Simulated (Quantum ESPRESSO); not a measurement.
Computed results, one entry a study.

**ZrO2 (Cubic zirconia): what a setting does to the phonons**

Symmetry: Fm-3m, No. 225, cubic system. Conventional cell: a = 5.024 Å, b = 5.024 Å, c = 5.024 Å, α = 90.00°, β = 90.00°, γ = 90.00°. Nearest to Zr lie 8 O at 2.18 Å. Nearest to O lie 4 Zr at 2.18 Å. Farther neighbours and most contacts between anions are not listed.

* method: DFT LDA, scalar-relativistic, plane waves, PseudoDojo norm-conserving pseudopotentials
* program: Quantum ESPRESSO 7.5
* settings of one run: cutoff 92 Ry, 8×8×8 k-mesh, fixed occupations, response threshold 1.00e-18, field response on, q point (0, 0, 0)
* notes: The database entry behind the starting cell differs from later determinations by our own check (about 0.5 % short). These are harmonic frequencies at zero temperature: anharmonic shifts and linewidths and thermal expansion are left out.
* space group after relaxation: Fm-3m
* volume per atom: 10.6 Å³
* gap on the k-mesh: 3.36 eV
* highest optical zone-centre mode (no LO-TO term): 582.8 cm⁻¹
* lowest optical zone-centre mode: 265.0 cm⁻¹
* highest mode moved by the LO-TO term: 666.7 cm⁻¹
* mean high-frequency dielectric constant: 5.77
* largest Born charge in size (third of the trace): 5.74 e
* mean static dielectric constant: 36.5
* imaginary optical modes at the zone centre (no q mesh in this session): none
* shift between the two tightest values of k divisions: 0.0100 cm⁻¹

The step to the tightest k divisions moves no mode (acoustic ones at Γ apart) by more than 0.05 cm⁻¹, and from k divisions 4 on these modes hold within 1 cm⁻¹ of the tightest run. Over the series in k divisions the highest listed mode runs from 582.7 to 582.8 cm⁻¹ and the CPU time spans a factor of 16.

Measured cost of this study's runs, whether or not they are used above (LDA, ZrO2, 3 atoms), on shared hosts:

| program | run | k-mesh | cutoff | hardware | runs | wall time |
| --- | --- | --- | --- | --- | --- | --- |
| Quantum ESPRESSO's pw.x | SCF | 4×4×4 to 16×16×16 | 92 Ry | 4 MPI ranks of Arm Neoverse V1 | 8 | 5.3 to 59 s each |
| Quantum ESPRESSO's pw.x | cell relaxation | 8×8×8 | 110 Ry | 4 MPI ranks of Arm Neoverse V1 | 1 | 59 s |
| Quantum ESPRESSO's ph.x | phonons by linear response | 8×8×8 to 16×16×16 | 92 Ry | 4 MPI ranks of Arm Neoverse V1 | 6 | 4.8 to 23 min each |
| Quantum ESPRESSO's dynmat.x | zone-centre modes, IR and Raman | 8×8×8 | 92 Ry | 1 thread of Arm Neoverse V1 | 2 | 0.45 to 0.47 s each |
| Quantum ESPRESSO's ph.x | phonons by linear response (altered settings) | 4×4×4 to 6×6×6 | 92 Ry | 4 MPI ranks of Arm Neoverse V1 | 2 | 82 s to 2.6 min each |

Each time is that of one step. Some steps read the files of earlier runs, which need not all be listed here.

[Hosts, paths, dates, database ids (printed as entryN), source tags and the programs' standing remarks are cut or masked in the printed files.]
